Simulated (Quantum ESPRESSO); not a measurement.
# O K ELNES/XANES of Ag2O3 (Pn-3m) from DFT, part 2 of 3

Aim: the near-edge shape at the O K edge of Ag2O3 (Pn-3m), and what the core hole does to it.

Quantum ESPRESSO 7.5; X-ray absorption near-edge structure, plane-wave PAW PBE, one-electron final states by a Lanczos continued fraction.

So far. Step 2 (The field without a hole): The mesh shows no gap, so the system is treated as a metal and the core electron is put at the Fermi level (neutral cell). Step 3 (Spectrum without a core hole, O atom 5): Main maxima below 24 eV (height): 0.4 eV (5.56), 5.1 eV (0.88), 9.0 eV (1.59), 13.6 eV (0.98), 16.8 eV (1.49) and 19.5 eV (0.86). A K edge sees empty p states on the absorber.

## 6. The atom with a core hole

Level of this step: all-electron atom with a core hole and its PAW potential, PBE, scalar-relativistic (Quantum ESPRESSO).

The final state has one core electron fewer, so a PAW data set is made for an atom with that hole.

O.pbe-n-kjpaw-1sch.ld1.in

```
&input
   title='O', zed=8., rel=1, iswitch=3, dft='PBE',
   config='1s1 2s2 2p5'
/
&inputp
   file_pseudopw='O.pbe-n-kjpaw-1sch.UPF', author='',
   lpaw=.true.,
   pseudotype=3,
   lloc=-1,
   rcloc=1.1,
   which_augfun='PSQ',
   rmatch_augfun_nc=.true.,
   nlcc=.true.,
   new_core_ps=.true.,
   rcore=0.7,
   tm=.true.,
   zval=7,
   lgipaw_reconstruction=.true., use_paw_as_gipaw=.true.
/
4
2S  1  0  2.00  0.00  1.00  1.30  0.0
2S  1  0  0.00  1.00  1.00  1.30  0.0
2P  2  1  5.00  0.00  0.90  1.35  0.0
2P  2  1  0.00  0.05  0.90  1.35  0.0
```

Run with:

```console
$ ld1.x < O.pbe-n-kjpaw-1sch.ld1.in > O.pbe-n-kjpaw-1sch.ld1.out
```

Log:

```text
     [... banner and references ...]
PAW data will be used for GIPAW calculation
     --------------------------- All-electron run ----------------------------

     O
     scalar relativistic calculation

     atomic number is  8.00
     dft =PBE   lsd =0 sic =0 latt =0  beta=0.20 tr2=1.0E-14
     Exchange-correlation= PBE
                           (   1   4   3   4   0   0   0)
     mesh =1095 r(mesh) =  99.04343 a.u. xmin = -7.00 dx = 0.01250
     1 Ry =  13.60569312 eV, c = 137.03599908

     n l     nl                  e(Ry)          e(Ha)          e(eV)
     1 0     1S 1( 1.00)       -42.2555       -21.1277      -574.9151
     2 0     2S 1( 2.00)        -1.9484        -0.9742       -26.5092
     2 1     2P 1( 5.00)        -0.8534        -0.4267       -11.6109

     final scf error:  9.0E-15 reached in  28 iterations

     Etot =    -110.691273 Ry,     -55.345636 Ha,   -1506.031488 eV

     Ekin =     110.377054 Ry,      55.188527 Ha,    1501.756329 eV
     Encl =    -271.747232 Ry,    -135.873616 Ha,   -3697.309445 eV
     Eh   =      64.143532 Ry,      32.071766 Ha,     872.717207 eV
     Exc  =     -13.464627 Ry,      -6.732313 Ha,    -183.195579 eV

     normalization and overlap integrals

     s(1S/1S) =  1.000000  <r> =   0.1922  <r2> =    0.0497  r(max) =   0.1266
     s(1S/2S) = -0.000243
     s(2S/2S) =  1.000000  <r> =   1.0648  <r2> =    1.3830  r(max) =   0.8151
     s(2P/2P) =  1.000000  <r> =   1.0977  <r2> =    1.6069  r(max) =   0.7104

     ------------------------ End of All-electron run ------------------------

     --------------------- Generating PAW atomic setup --------------------

      Generating local potential from pseudized AE potential:
      Matching radius rcloc =   1.1000

[...]
(   1   4   3   4   0   0   0)
     mesh =1095 r(mesh) =  99.04343 a.u. xmin = -7.00 dx = 0.01250
     1 Ry =  13.60569312 eV, c = 137.03599908

     n l     nl                  e(Ry)          e(Ha)          e(eV)
[...]
final scf error:  9.0E-15 reached in  28 iterations

     Etot =    -110.691273 Ry,     -55.345636 Ha,   -1506.031488 eV

     Ekin =     110.377054 Ry,      55.188527 Ha,    1501.756329 eV
     Encl =    -271.747232 Ry,    -135.873616 Ha,   -3697.309445 eV
     Eh   =      64.143532 Ry,      32.071766 Ha,     872.717207 eV
     Exc  =     -13.464627 Ry,      -6.732313 Ha,    -183.195579 eV

     normalization and overlap integrals

     s(1S/1S) =  1.000000  <r> =   0.1922  <r2> =    0.0497  r(max) =   0.1266
     s(1S/2S) = -0.000243
     s(2S/2S) =  1.000000  <r> =   1.0648  <r2> =    1.3830  r(max) =   0.8151
     s(2P/2P) =  1.000000  <r> =   1.0977  <r2> =    1.6069  r(max) =   0.7104

     ------------------------ End of All-electron run ------------------------

     ---------------------- Testing the pseudopotential ----------------------

     O
     scalar relativistic calculation

     atomic number is  8.00   valence charge is  7.00
     dft = SLA  PW   PBX  PBC   lsd =0 sic =0 latt =0  beta=0.20 tr2=1.0E-14
     mesh =1095 r(mesh) =  99.04343 xmin = -7.00 dx = 0.01250

     n l     nl             e AE (Ry)        e PS (Ry)    De AE-PS (Ry)
     1 0     2S   1( 2.00)       -1.94839       -1.94839        0.00000
     2 1     2P   1( 5.00)       -0.85338       -0.85339        0.00001

     eps = 6.0E-18  iter =  4

     Etot =    -110.691273 Ry,     -55.345636 Ha,   -1506.031488 eV
     Etotps =   -51.563652 Ry,     -25.781826 Ha,    -701.559225 eV

     Ekin =      48.398334 Ry,      24.199167 Ha,     658.492884 eV
     Encl =    -128.343327 Ry,     -64.171663 Ha,   -1746.199920 eV
     Ehrt =      41.845963 Ry,      20.922981 Ha,     569.343330 eV
     Ecxc =     -13.464622 Ry,      -6.732311 Ha,    -183.195520 eV
     (Ecc =      -0.076871 Ry,      -0.038436 Ha,      -1.045890 eV)

     ---------------------- End of pseudopotential test ----------------------
```

Run time: 0.75 s. Hardware: 1 MPI rank of Arm Neoverse N1, shared host; peak memory 0.12 GiB.

Removing the core electron and adding it to the valence shell costs the free atom 534.9 eV.

## 7. Cell with XCH, O atom 5

The holes are 4.9 Å apart. The excited electron is kept in the cell, where it fills the lowest empty states and screens the hole.

scf.in

```
&control
   calculation='scf', prefix='x', pseudo_dir='../pp', outdir='tmp', tprnfor=.true.
/
&system
   ibrav=0, nat=10, ntyp=3, nbnd=50
   ecutwfc=50, ecutrho=360
   occupations='smearing', smearing='mv', degauss=0.015
/
&electrons
   conv_thr=1.0e-07, electron_maxstep=120
   mixing_beta=0.5
/
ATOMIC_SPECIES
Ag 1.0 Ag.pbe-n-kjpaw.UPF
O0 1.0 O.pbe-n-kjpaw-1sch.UPF
O 1.0 O.pbe-n-kjpaw.UPF
CELL_PARAMETERS angstrom
  4.90400000 0.00000000 0.00000000
  0.00000000 4.90400000 0.00000000
  0.00000000 0.00000000 4.90400000
ATOMIC_POSITIONS crystal
Ag   0.75000000 0.25000000 0.75000000
Ag   0.75000000 0.75000000 0.25000000
Ag   0.25000000 0.75000000 0.75000000
Ag   0.25000000 0.25000000 0.25000000
O0   0.00000000 0.00000000 0.50000000
O    0.00000000 0.50000000 0.50000000
O    0.50000000 0.50000000 0.00000000
O    0.00000000 0.50000000 0.00000000
O    0.50000000 0.00000000 0.50000000
O    0.50000000 0.00000000 0.00000000
K_POINTS automatic
5 5 5 0 0 0
```

Run with:

```console
$ OMP_NUM_THREADS=1 mpirun --oversubscribe --bind-to none -np 4 pw.x -nk 4 -in scf.in > scf.out
```

Log:

```text
     [... banner and references ...]
[banner, memory and clock lines left out]
using ibrav=0 with symmetry is DISCOURAGED, use correct ibrav instead

     G-vector sticks info

     bravais-lattice index     =            0
     lattice parameter (alat)  =       9.2672  a.u.
     unit-cell volume          =     795.8807 (a.u.)^3
     number of atoms/cell      =           10
     number of atomic types    =            3
     number of electrons       =        81.00
     number of Kohn-Sham states=           50
     kinetic-energy cutoff     =      50.0000  Ry
     charge density cutoff     =     360.0000  Ry
     scf convergence threshold =      1.0E-07
     mixing beta               =       0.5000
     number of iterations used =            8  plain     mixing
     Exchange-correlation= SLA  PW   PBX  PBC
                           (   1   4   3   4   0   0   0)

     celldm(1)=   9.267217  celldm(2)=   0.000000  celldm(3)=   0.000000
     celldm(4)=   0.000000  celldm(5)=   0.000000  celldm(6)=   0.000000

     crystal axes: (cart. coord. in units of alat)
               a(1) = (   1.000000   0.000000   0.000000 )
               a(2) = (   0.000000   1.000000   0.000000 )
               a(3) = (   0.000000   0.000000   1.000000 )

     reciprocal axes: (cart. coord. in units 2 pi/alat)
               b(1) = (  1.000000  0.000000  0.000000 )
               b(2) = (  0.000000  1.000000  0.000000 )
               b(3) = (  0.000000  0.000000  1.000000 )

     PseudoPot. #1 for Ag:     Pseudo is Projector augmented-wave + core cor, Zval = 11.0

     ../pp/O.pbe-n-kjpaw-1sch.UPF
     Pseudo is Projector augmented-wave + core cor, Zval =  7.0
[...]
Davidson diagonalization with overlap
     ethr =  2.75E-10,  avg # of iterations =  2.1

     End of self-consistent calculation

          k = 0.0000 0.0000 0.0000 (  4729 PWs)   bands (ev):

   -11.5557  -9.7223  -8.9495  -8.5599  -8.3548  -7.6445   1.2304   1.2304
     1.5983   2.0856   2.8175   2.8175   3.5110   3.5110   4.3205   4.3855
     4.4458   4.4458   4.7008   4.7551   5.4355   5.4882   5.5326   5.5326
     5.5809   5.7978   5.7978   5.8313   5.9102   5.9102   6.7230   6.7417
     6.9596   6.9596   7.0519   7.7294   7.7294   8.4664   9.8910   9.8910
     9.9700  10.3416  10.4243  10.4243  12.0832  12.8940  18.8720  19.0504
    19.0504  20.3302

     [... bands of 17 further k-points ...]

     the Fermi energy is     9.6597 ev

!    total energy              =   -1680.38364719 Ry
     total all-electron energy =    -43391.609942 Ry
     estimated scf accuracy    <       0.00000006 Ry
     smearing contrib. (-TS)   =      -0.00337043 Ry
     internal energy E=F+TS    =   -1680.38027676 Ry

     The total energy is F=E-TS. E is the sum of the following terms:
     one-electron contribution =     -74.73448682 Ry
     hartree contribution      =     124.63239285 Ry
     xc contribution           =    -135.55863156 Ry
     ewald contribution        =    -433.11887848 Ry
     one-center paw contrib.   =   -1161.60067275 Ry

     convergence has been achieved in  13 iterations

     Forces acting on atoms (cartesian axes, Ry/au):

     atom    1 type  1   force =    -0.02510812    0.02510812    0.02288450
     atom    2 type  1   force =    -0.02510812   -0.02510812   -0.02288450
     atom    3 type  1   force =     0.02510812   -0.02510812    0.02288450
[...]
atom    9 type  3   force =     0.00000000    0.00000000    0.00000000
     atom   10 type  3   force =     0.00000000    0.00000000    0.00000000

     Total force =     0.084488     Total SCF correction =     0.000184

     XML data file, charge density, pseudopotentials, collected wavefunctions
```

It took 91 s on 4 MPI ranks; peak memory 0.2 GiB.

Energy with the hole: -590372.929 eV, cores included.

## 8. Spectrum with XCH, O atom 5

The Lanczos recursion gives the spectrum without computing empty bands; each polarisation needs a run of its own on the full k mesh. xe0 is set between filled and empty states, and states below it are cut, here at the Fermi level, which holds the excited electron. The file of filecore holds the core orbital, taken from the hole-free data set.

xspectra.in

```
&input_xspectra
   calculation='xanes_dipole', edge='K'
   prefix='x', outdir='tmp', xiabs=2, xe0=9.6597
   xonly_plot=.false., x_save_file='xanes.sav'
   xniter=3000, xcheck_conv=20, xerror=0.005
   xcoordcrys=.false., xepsilon(1)=1, xepsilon(2)=0, xepsilon(3)=0
/
&plot
   xnepoint=413, xemin=-10, xemax=45, terminator=.true., cut_occ_states=.true.
   xgamma=0.4
/
&pseudos
   filecore='../O.wfc'
/
&cut_occ
   cut_desmooth=0.1, cut_stepl=0.05, cut_stepu=0.05, cut_ierror=1e-5
/
6 6 6 0 0 0
```

xspectra_1.in, as its differences from xspectra.in of step 8:

```diff
@@ -5,3 +5,3 @@
    xniter=3000, xcheck_conv=20, xerror=0.005
-   xcoordcrys=.false., xepsilon(1)=1, xepsilon(2)=0, xepsilon(3)=0
+   xcoordcrys=.false., xepsilon(1)=0, xepsilon(2)=0, xepsilon(3)=1
 /
```

Run with:

```console
$ OMP_NUM_THREADS=1 mpirun --oversubscribe --bind-to none -np 4 xspectra.x -nk 4 -in xspectra.in > xspectra.out
```

Log:

```text
     [... banner and references ...]
Reading input_file

     calculation: xanes_dipole

     xepsilon  [cartesian coordinates]:   1.000000   0.000000   0.000000

     xonly_plot: FALSE
        => complete calculation: Lanczos + spectrum plot

     filecore (core-wavefunction file): ../O.wfc

     main plot parameters:
        cut_occ_states: TRUE
        gamma_mode:  constant
        -> using xgamma [eV]:  0.40
        xemin [eV]: -10.00
        xemax [eV]:  45.00
        xnepoint:  413
        xe0 [eV]:   9.659700 (energy zero read in input file)

     WARNING: variable ef_r is obsolete

                      Reading SCF save directory: x.save

     tmp/x.save/

     Exchange-correlation= PBE
                           (   1   4   3   4   0   0   0)

     G-vector sticks info

                           Getting the Fermi energy

     From SCF save directory:
        ehomo [eV]:    9.9962 (highest occupied level)
        elumo [eV]:   10.0326 (lowest occupied level)
        ef    [eV]:    9.9962

     -> ef (in eV) will be written in x_save_file

                           Energy zero of the spectrum

     -> ef will NOT be used as energy zero of the spectrum
       (because xe0 read in input file)

     G-vector sticks info

     bravais-lattice index     =            0
     lattice parameter (alat)  =       9.2672  a.u.
     unit-cell volume          =     795.8807 (a.u.)^3
     number of atoms/cell      =           10
     number of atomic types    =            3
     number of electrons       =        81.00
     number of Kohn-Sham states=           50
     kinetic-energy cutoff     =      50.0000  Ry
     charge density cutoff     =     360.0000  Ry
     Exchange-correlation= PBE
                           (   1   4   3   4   0   0   0)

     celldm(1)=   9.267217  celldm(2)=   0.000000  celldm(3)=   0.000000
     celldm(4)=   0.000000  celldm(5)=   0.000000  celldm(6)=   0.000000

     crystal axes: (cart. coord. in units of alat)
               a(1) = (   1.000000   0.000000   0.000000 )
               a(2) = (   0.000000   1.000000   0.000000 )
               a(3) = (   0.000000   0.000000   1.000000 )

     reciprocal axes: (cart. coord. in units 2 pi/alat)
               b(1) = (  1.000000  0.000000  0.000000 )
               b(2) = (  0.000000  1.000000  0.000000 )
               b(3) = (  0.000000  0.000000  1.000000 )

     PseudoPot. #1 for Ag:     Pseudo is Projector augmented-wave + core cor, Zval = 11.0

     ../pp/O.pbe-n-kjpaw-1sch.UPF
     Pseudo is Projector augmented-wave + core cor, Zval =  7.0
     Shape of augmentation charge: PSQ
     Using radial grid of 1095 points,  4 beta functions with:
                l(1) =   0
                l(2) =   0
                l(3) =   1
                l(4) =   1
     Q(r) pseudized with 0 coefficients

     ../pp/O.pbe-n-kjpaw.UPF
     Pseudo is Projector augmented-wave + core cor, Zval =  6.0
     Shape of augmentation charge: PSQ
     Using radial grid of 1095 points,  4 beta functions with:
                l(1) =   0
                l(2) =   0
                l(3) =   1
                l(4) =   1
     Q(r) pseudized with 0 coefficients

     atomic species   valence    mass     pseudopotential
     Ag               11.00     1.00000     Ag( 1.00)
     O0                7.00     1.00000     O ( 1.00)
     O                 6.00     1.00000     O ( 1.00)

      8 Sym. Ops. (no inversion) found

   Cartesian axes

     site n.     atom                  positions (alat units)
         1        Ag     tau(   1) = (   0.7500000   0.2500000   0.7500000  )
         2        Ag     tau(   2) = (   0.7500000   0.7500000   0.2500000  )
         3        Ag     tau(   3) = (   0.2500000   0.7500000   0.7500000  )
         4        Ag     tau(   4) = (   0.2500000   0.2500000   0.2500000  )
         5        O0     tau(   5) = (   0.0000000   0.0000000   0.5000000  )
         6        O      tau(   6) = (   0.0000000   0.5000000   0.5000000  )
         7        O      tau(   7) = (   0.5000000   0.5000000   0.0000000  )
         8        O      tau(   8) = (   0.0000000   0.5000000   0.0000000  )
         9        O      tau(   9) = (   0.5000000   0.0000000   0.5000000  )
        10        O      tau(  10) = (   0.5000000   0.0000000   0.0000000  )

     number of k points=   216  Marzari-Vanderbilt smearing, width (Ry)=  0.0150

     Number of k-points >= 100: set verbosity='high' to print them.

     Dense  grid:    91911 G-vectors     FFT dimensions: (  60,  60,  60)

     Smooth grid:    38089 G-vectors     FFT dimensions: (  45,  45,  45)

     The potential is recalculated from file :
     tmp/x.save/charge-density

     Starting wfcs are   60 atomic wfcs
     Checking if some PAW data can be deallocated...

               Reading core wavefunction file for the absorbing atom

     ../O.wfc successfully read

                              Attributing the PAW radii
                     for the absorbing atom [units: Bohr radius]

        PAW proj 1: r_paw(l= 0)= 1.95  (1.5*r_cut)
        PAW proj 2: r_paw(l= 0)= 1.95  (1.5*r_cut)
        PAW proj 3: r_paw(l= 1)= 2.03  (1.5*r_cut)
        PAW proj 4: r_paw(l= 1)= 2.03  (1.5*r_cut)

        NB: The calculation will not necessary use all these r_paw values.
            - For a edge in the electric-dipole approximation,
              only the r_paw(l=1) values are used.
            - For a K edge in the electric-quadrupole approximation,
              only the r_paw(l=2) values are used.

            - For a L2 or L3 edge in the electric-quadrupole approximation,

              all projectors (s, p and d) are used.

                          Starting XANES calculation
                     in the electric dipole approximation

     Method of calculation based on the Lanczos recursion algorithm
        - STEP 1: Construction of a kpoint-dependent Lanczos basis,
          in which the Hamiltonian is tridiagonal (each 'iter'
          corresponds to the calculation of one more Lanczos vector)
        - STEP 2: Calculation of the cross-section as a continued fraction
          averaged over the k-points.

     ... Begin STEP 1 ...

        Radial transition matrix element(s) used in the calculation of the
        initial vector of the Lanczos basis (|tilde{phi}_abs> normalized)
        | For PAW proj. (l=1) #1: radial matrix element =   0.158955460
        | For PAW proj. (l=1) #2: radial matrix element =   0.203554481

NB: the    54 k-point are not all listed below because npool=  4
        |-------------------------------------------------------------
        ! k-point #     1:  ( 0.0000,  0.0000,  0.0000),  0.0093,   1
        |-------------------------------------------------------------
 okvan= T
        |   Norm of the initial Lanczos vector: 0.10977808E+00
        |   Estimated error at iter     20:   1.00549440
        |   Estimated error at iter     40:   0.82647860
        |   Estimated error at iter     60:   0.47598419
        |   Estimated error at iter     80:   0.13433117
        |   Estimated error at iter    100:   0.10720755
[...]
!   => CONVERGED at iter    180 with error=  0.00426367
        |-------------------------------------------------------------
        ! k-point #     2:  ( 0.0000,  0.0000,  0.1667),  0.0093,   1
        |-------------------------------------------------------------
 okvan= T
        |   Norm of the initial Lanczos vector: 0.10981171E+00
[...]
!   => CONVERGED at iter    260 with error=  0.00390904
        |-------------------------------------------------------------
     [... 51 further k-points ...]
        ! k-point #    54:  ( 0.1667,  0.3333,  0.8333),  0.0093,   1
        |-------------------------------------------------------------
 okvan= T
        |   Norm of the initial Lanczos vector: 0.10980342E+00
[...]
|   Estimated error at iter    380:   0.01727900
        |   Estimated error at iter    400:   0.01417121
        |   Estimated error at iter    420:   0.00876035
        !   => CONVERGED at iter    440 with error=  0.00387965

     Results of STEP 1 successfully written in x_save_file
     x_save_file name:
     ->  xanes.sav
     x_save_file version:  2

     ... End STEP 1 ...

     ... Begin STEP 2 ...

     The spectrum is calculated using the following parameters:
        xe0 [eV]:    9.6597
        the occupied states are elimintate from the spectrum
        xemin [eV]: -10.00
        xemax [eV]:  45.00
        xnepoint:  413
        constant broadening parameter [eV]:    0.400
        Core level energy [eV]:  -543.1
         (from electron binding energy of neutral atoms in X-ray data booklet)

     Cross-section successfully written in xanes.dat

     ... End STEP 2 ...

                                END JOB XSpectra
```

It took 6.7 min on 4 MPI ranks; peak memory 0.14 GiB.

The O K spectrum, O atom 5, excited-electron core hole (neutral cell) (energy from the energy zero of the input (xe0, at the border of filled and empty states); intensity scaled to a mean of 1 over the first 20 eV; the points at xe0, where the cut of filled states can leave a spike, are interpolated):

```csv
E (eV),intensity
-2.00,0.10
-1.25,0.21
-0.50,0.70
0.25,2.40
1.00,0.63
1.75,0.23
2.50,0.18
3.25,0.27
4.00,0.59
4.75,0.98
5.50,0.60
6.25,0.43
7.00,0.92
7.75,1.59
8.50,1.98
9.25,1.40
10.00,0.85
10.75,0.74
11.50,0.84
12.25,0.87
13.00,1.12
13.75,1.28
14.50,1.19
15.25,1.52
16.00,1.57
16.75,1.75
17.50,0.89
18.25,0.71
19.00,0.92
19.75,0.92
20.50,0.77
21.25,0.50
22.00,0.54
22.75,1.02
23.50,1.30
24.25,1.55
25.00,1.47
25.75,1.27
26.50,1.26
27.25,1.02
28.00,0.70
28.75,0.53
29.50,0.54
30.25,0.48
31.00,0.45
31.75,0.49
```

Main maxima below 24 eV (height): 0.3 eV (2.47), 4.8 eV (0.99), 8.6 eV (2.00), 13.6 eV (1.31), 16.6 eV (1.83) and 19.4 eV (1.02). 

The total-energy difference is 536.63 eV. One term is added: -8.91 eV, since the hole is spin-paired here and a spin-polarised one costs that much less in the free atom (computed apart). The photon energy is then 527.72 eV. The functional leaves an error of a few eV in such absolute values.

[end of part 2 of 3]

[Banner, clock and machine lines of the logs are left out without a mark of their own.]

[Logs are printed without paths, hosts, clocks, repeated set-up lines and the standing remarks that a program may print on its own settings, such as how far it seeks lower states.]

[Hosts, paths, dates, database ids (printed as entryN), source tags and the programs' standing remarks are cut or masked in the printed files.]

[Lists of maxima count a maximum above −3 eV only where it reaches 4 % of the highest in the window and stands out from its surroundings by 2 % of it (1.5 % where it reaches 55 %); shoulders and weaker maxima are passed over, and of the rest the first, up to two pre-edge ones and the few strongest are named.]
